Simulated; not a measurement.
# KF (Fm-3m): F_i (8-fold void), q = 0, part 2 of 3

How does the lattice of KF (Fm-3m) respond to F_i (8-fold void) at charge 0, and which states lie at the filling edge? The model is a cell of 54 host atoms with 1 F put in.

Plane-wave PAW DFT, PBEsol and HSE06; relaxation and single points of a defect supercell.

So far: Starting point; Geometry, PBEsol.

## (3) Relaxing the atoms, HSE06

Level of this step: plane-wave PAW DFT, HSE06; relaxation of all atoms of a supercell; PAW set soft_1.

A change of functional changes the forces, most of all where a carrier localises, so the structure is relaxed again under HSE06.

The sampling is now the zone centre alone.

q0_M1.hrelax/input.yaml reads:

```yaml
crystal:
  checkpoint: "../q0_M1.relax.run"
  host: checkpoint
basis:
  ecutwfc: 420
  xc_grid: 2
hamiltonian:
  xc: hse06
  pseudopotentials: { kind: paw, paw: { folder: soft_1 } }
kpoints:
  mp_grid: { grid: [1, 1, 1] }
magnetization:
  spin_polarized: true
  initial_magnetization: 1
  spin_locking: { lock_magnetization: hard }
scf:
  occupations: { method: fixed }
  max_iter: 60
output:
  forces: true
  charged_corrections:
    epsilon: 2.02
    static_epsilon: 6.21
    defect_position: [0.75, 0.75, 0.083333]
relax:
  f_tol: 0.03
  max_steps: 40
  escape_saddle: false
checkpoint:
  read: "../q0_M1.relax.run"
  write: "../q0_M1.hrelax.run"
  compress: false
  write_wavefunctions: true
  write_every: 100000
```

On the command line:

```
dft run input.yaml --threads 4 --pin off --max-ram 14131MiB --backend cpu --events-out ev --progress --plain --runs-dir out
```

Numbers of over 12 decimals in the logs are rounded to 6 here.

The program printed:

```text
[...]
Warning: checkpoint.read: hamiltonian.xc differs: saved pbesol, current hse06; the SCF iterates under this deck's functional from the saved state
crystal.checkpoint: the structure is that of <dir>, a `relax` run, at its step 10: its result, under pbesol at a charge of 0 e; 55 atoms read, 0 with a starting moment; this deck's functional is hse06; crystal.structure_sha256 for this input is
exact exchange: scf.exx.singularity resolves to wigner_seitz, which cuts the screened interaction at the faces of the exchange supercell's Wigner-Seitz cell, so that each pair interacts once, at the shortest of its separations (the periodic images that this [...]
[...]
davidson cushion auto → on  (no smearing: the cushion is to keep the highest requested band from converging to the state above it; pin scf.eigensolver.cushion to override)
Crystal: 55 atoms, lattice volume = 1009.949 Å³
Basis set: ecut = 420 eV, 19795 PW (Γ), exchange–correlation on 160×160×160 points (8 copies of the dense FFT grid, shifted against one another)
Bands: 275, of which v1, the nominal top of the filled ones, is band 220 counted from 1 (219 counted from 0)
Symmetry: 1 space group operations
[...]
k-points: 1
[...]
Starting moments: Σ|m| = 1 μB on 55 of 55 sites; this step starts from the density that it was given
[...]
iter 1 solved again at ethr=2.70e-4 eV; its pass at ethr=1.00e-1 eV (dr2=1.19e0 eV) is discarded
[...]
SCF iter   9: F=-64222.253776 eV  HF=-64222.253776 eV  |F-HF|=3.20e-8  |Δ(HF+E_count)|=   4.78e-7  Δρ=3.22e-6 (↑2.45e-6 ↓3.22e-6)  dr2=8.03e-8  dr2_m=3.75e-8  M=1.000 μB ∫|m|=1.096 μB  ethr=5.18e-11  ⟨swp⟩=6.5  Hψ=1948  notcnv=0
SCF 1 converged in 9 iterations: F = -64222.253776 eV  dr2 = 8.03e-8
[...]
Exchange kernel: α = 0.2500, screened, ω = 0.2079 Å⁻¹, Wigner–Seitz truncation, v(0) = 920.7640 eV·Å³, q-mesh 1×1×1, nearest image of the exchange supercell L = 11.26 Å, pair-density grid 45×45×45, without the augmentation charges, whose exchange is taken in [...]
Frozen-core exchange: fock
[...]
SCF iter   1: F=—  HF=-64240.621259 eV  |F-HF|=—  |Δ(HF+E_count)|=         —  Δρ=5.09e-3 (↑3.67e-3 ↓5.09e-3)  dr2=7.68e-1  dr2_m=3.00e-2  M=1.000 μB ∫|m|=1.140 μB  β_m=0.30  ethr=9.53e-5  ⟨swp⟩=5.0  Hψ=2983  notcnv=0
eigensolver tolerance schedule calibrated: the retry pair's looser diagonalisation under-reported the residual by θ = 0.42 (0.14/decade); [...]
SCF iter   2: F=—  HF=-64240.548319 eV  |F-HF|=—  |Δ(HF+E_count)|=   7.29e-2  Δρ=3.43e-3 (↑2.19e-3 ↓3.43e-3)  dr2=1.97e-1  dr2_m=2.74e-2  M=1.000 μB ∫|m|=1.141 μB  β_m=0.42  ethr=8.44e-5  ⟨swp⟩=3.0  Hψ=1409  notcnv=0
[...]
SCF iter   8: F=-64240.502918 eV  HF=-64240.502919 eV  |F-HF|=1.30e-6  |Δ(HF+E_count)|=   1.38e-5  Δρ=1.25e-5 (↑1.16e-5 ↓1.25e-5)  dr2=1.72e-6  dr2_m=7.56e-7  M=1.000 μB ∫|m|=1.147 μB  ethr=8.12e-9  ⟨swp⟩=5.0  Hψ=1591  notcnv=0
SCF 2 stopped early in 8 iterations: F = -64240.502918 eV  dr2 = 1.72e-6
  Residual-converged pass: ⟨swp⟩=3.0  Hψ=1465  notcnv=0  max |occ|·‖R‖ = 4.7e-6 eV (tolerance 6.7e-6 eV)  dr2=1.73e-6  dr2_m=7.57e-7  dr2_onsite=2.66e-7  max |Δocc| = 0.0e0
hybrid outer 1: dexx = +1.529e-1 eV, tail = 1.84e-4 eV
SCF iter   1: F=—  HF=-64240.503796 eV  |F-HF|=—  |Δ(HF+E_count)|=         —  Δρ=2.37e-5 (↑1.94e-5 ↓2.37e-5)  dr2=5.88e-6  dr2_m=6.69e-7  M=1.000 μB ∫|m|=1.147 μB  β_m=0.30  ethr=2.09e-7  ⟨swp⟩=4.0  Hψ=1392  notcnv=0
[...]
SCF iter   6: F=-64240.503799 eV  HF=-64240.503799 eV  |F-HF|=1.46e-8  |Δ(HF+E_count)|=   1.03e-7  Δρ=1.18e-6 (↑8.16e-7 ↓1.18e-6)  dr2=2.06e-8  dr2_m=2.39e-9  M=1.000 μB ∫|m|=1.147 μB  ethr=1.32e-10  ⟨swp⟩=4.0  Hψ=1286  notcnv=0
SCF 3 converged in 6 iterations: F = -64240.503799 eV  dr2 = 2.06e-8
[...]
hybrid outer 2: dexx = +4.267e-6 eV, tail = 1.12e-7 eV, Δε = 1.93e-3 eV (about 4.94e-5 eV left of the loop's levels), ΔF = 1.12e-2 eV/Å (tail 1.10e-3)
this state was not tested for a lower state beside it, because the functional holds exact exchange (a hybrid, or Hartree-Fock), whose exchange loop this test does not read (fock_operator); [...]
relax step   1: F+E_penalty+E_count = -64240.50379971 eV  Δ(F+E_penalty+E_count) = +0.000e0 eV  max|allowed force component| = 3.932e-1 eV/Å  Δτ_max = 0.0000 Å  (23 SCF iters, accepted)
[...]
relax step   2: F+E_penalty+E_count = -64240.53569770 eV  Δ(F+E_penalty+E_count) = -3.190e-2 eV  max|allowed force component| = 3.572e-1 eV/Å  Δτ_max = 0.0528 Å  (15 SCF iters, dr2 threshold 9.66e-6 eV, accepted)
relax step   3: F+E_penalty+E_count = -64240.56209743 eV  Δ(F+E_penalty+E_count) = -2.640e-2 eV  max|allowed force component| = 4.163e-1 eV/Å  Δτ_max = 0.1143 Å  (17 SCF iters, dr2 threshold 7.98e-6 eV, accepted)
relax step   4: F+E_penalty+E_count = -64240.58643304 eV  Δ(F+E_penalty+E_count) = -2.434e-2 eV  max|allowed force component| = 1.120e-1 eV/Å  Δτ_max = 0.0474 Å  (13 SCF iters, dr2 threshold 1.00e-4 eV, accepted)
relax step   5: F+E_penalty+E_count = -64240.58643317 eV  Δ(F+E_penalty+E_count) = -1.355e-7 eV  max|allowed force component| = 1.185e-1 eV/Å  Δτ_max = 0.0000 Å  (5 SCF iters, accepted)
relax step   6: F+E_penalty+E_count = -64240.63181656 eV  Δ(F+E_penalty+E_count) = -4.538e-2 eV  max|allowed force component| = 6.267e-2 eV/Å  Δτ_max = 0.2000 Å  (23 SCF iters, dr2 threshold 1.02e-6 eV, accepted)
relax step   7: F+E_penalty+E_count = -64240.65421487 eV  Δ(F+E_penalty+E_count) = -2.240e-2 eV  max|allowed force component| = 3.104e-2 eV/Å  Δτ_max = 0.2000 Å  (22 SCF iters, dr2 threshold 1.10e-6 eV, accepted)
[...]
relax step   8: F+E_penalty+E_count = -64240.65632047 eV  Δ(F+E_penalty+E_count) = -2.106e-3 eV  max|allowed force component| = 2.891e-2 eV/Å  Δτ_max = 0.1350 Å  (21 SCF iters, accepted)
hybrid SCF converged: 3 outer / 21 inner (+0 warm-up), last move |dexx| = 6.50e-8 eV, tail = 1.07e-9 eV
Magnetization: 1.0000 μB (220.0000 up, 219.0000 down)
Absolute magnetization: 1.1315 μB (∫|ρ↑−ρ↓|, with the PAW one-centre terms)
[...]
Per-site moments (μB) at R_I (Å): [(-7.110119347287226e-7, 1.082883), (0.00957512, 1.077480), (-3.562764466018121e-5, 1.081283), [... 52 left out ...]
Free energy (F): -64240.656320 eV
[...]
Internal energy: -64240.656320 eV  (E = F + TS)
E sigma→0 (E₀):  -64240.656320 eV
Fermi energy:    0.140053 (↑ 0.140053, ↓ 0.103394) eV
[...]
--- Forces (eV/Å), atoms counted from 1 ---
  atom   1  K     -0.00359916     0.00497646    -0.00153600
  atom   2  F     -0.00300107     0.00261691     0.00290251
  [... 10 atoms left out ...]
  atom  13  K      0.00560124     0.00207986     0.00626255
  [... 18 atoms left out ...]
  atom  32  F      0.01155574    -0.01213917     0.00398086
  [... 4 atoms left out ...]
  atom  37  K     -0.01150770     0.00325226     0.00651607
  [... 6 atoms left out ...]
  atom  44  F     -0.01201713     0.01202361     0.02891128
  atom  45  K     -0.00012962    -0.00913603    -0.01731105
  [... 3 atoms left out ...]
  atom  49  K     -0.01151115     0.01488402     0.00758623
  atom  50  F      0.00644459    -0.00600423    -0.00481184
  atom  51  K     -0.01373545     0.01081981     0.00626406
  [... 2 atoms left out ...]
  atom  54  F      0.00084857    -0.00192163    -0.00459651
  atom  55  F      0.02500339    -0.02532176    -0.01621101
  max |Σ_I F_I| component: 8.69e-5 eV/Å
--- Band table (eV) ---
[...]
guard bands above this table: 25 of the run's 275 bands. The solve was not asked for them (output.publish_guard_bands: true or output.eigenvalues: true publishes all)
--- Relaxed structure (8 steps of the walk, 8 accepted, 0 SCFs on fresh bases) ---
  F+E_penalty+E_count = -64240.65632047 eV   max|allowed force component| = 2.891e-2 eV/Å
  atoms:
    - { symbol: K, position: [-0.001345, -0.000579, -0.001640] }
    - { symbol: F, position: [0.171626, 0.165414, 0.164276] }
    [... 10 atoms left out ...]
    - { symbol: K, position: [-0.005604, 0.663288, 0.003756] }
    [... 18 atoms left out ...]
    - { symbol: F, position: [0.494704, 0.841269, 0.164817] }
    [... 4 atoms left out ...]
    - { symbol: K, position: [0.665656, -6.271119079970244e-6, 0.000153] }
    [... 6 atoms left out ...]
    - { symbol: F, position: [0.910985, 0.412878, 0.170857] }
    - { symbol: K, position: [0.670418, 0.342987, 0.326303] }
    [... 3 atoms left out ...]
    - { symbol: K, position: [0.650427, 0.684782, -0.022949] }
    - { symbol: F, position: [0.831117, 0.837094, 0.168709] }
    - { symbol: K, position: [0.650473, 0.684775, 0.353313] }
    [... 2 atoms left out ...]
    - { symbol: F, position: [0.830729, 0.837461, 0.828680] }
    - { symbol: F, position: [0.757504, 0.586396, 0.160844] }
```

Wall time 36 min (4 threads of Arm Neoverse V1, shared host); peak memory 3.1 GiB.

Step by step:

```csv
step,energy less that of the first step (eV),largest force component (eV/Å)
1,0.0000,0.3932
2,-0.0319,0.3572
3,-0.0583,0.4163
4,-0.0826,0.1120
5,-0.0826,0.1185
6,-0.1280,0.0627
7,-0.1504,0.0310
8,-0.1525,0.0289
```

The atoms that moved most (Å):

```
atom      dx      dy      dz  length
 F55  -0.457   0.454  -0.183   0.670
 F44  -0.329   0.331  -0.094   0.476
 K51  -0.045  -0.212   0.027   0.219
 K49   0.213   0.040   0.026   0.218
  K9   0.080   0.144   0.005   0.165
  K7  -0.145  -0.078   0.004   0.165
 K37   0.073  -0.071   0.046   0.112
 F48   0.091  -0.026   0.017   0.096
```

The largest force component ends at 0.0289 eV/Å, within the tolerance of 0.03 eV/Å. The energy fell by 0.15 eV.

Neighbours of F55 at the end:

| atom | distance (Å) |
| --- | --- |
| F44 | 1.848 |
| K51 | 2.415 |
| K49 | 2.415 |
| K13 | 2.656 |
| K45 | 2.775 |
| F32 | 2.916 |
| F50 | 3.366 |
| F54 | 3.367 |

Among the atoms that came to bonding distance: F44–F55 1.85 Å (from 2.03).

(Part 2 of 3 ends here.)

[Logs are printed without paths, hosts, clocks, repeated set-up lines and the standing remarks that a program may print on its own settings, such as how far it seeks lower states.]

[Hosts, paths, dates, database ids (printed as entryN), source tags and the programs' standing remarks are cut or masked in the printed files.]

[A defect's name tells the site on which it was built; relaxed atoms can leave that site.]

[For some hosts the program warned that the k-mesh of the response run may be too coarse for force constants and the static dielectric constant; such warnings are not shown here.]
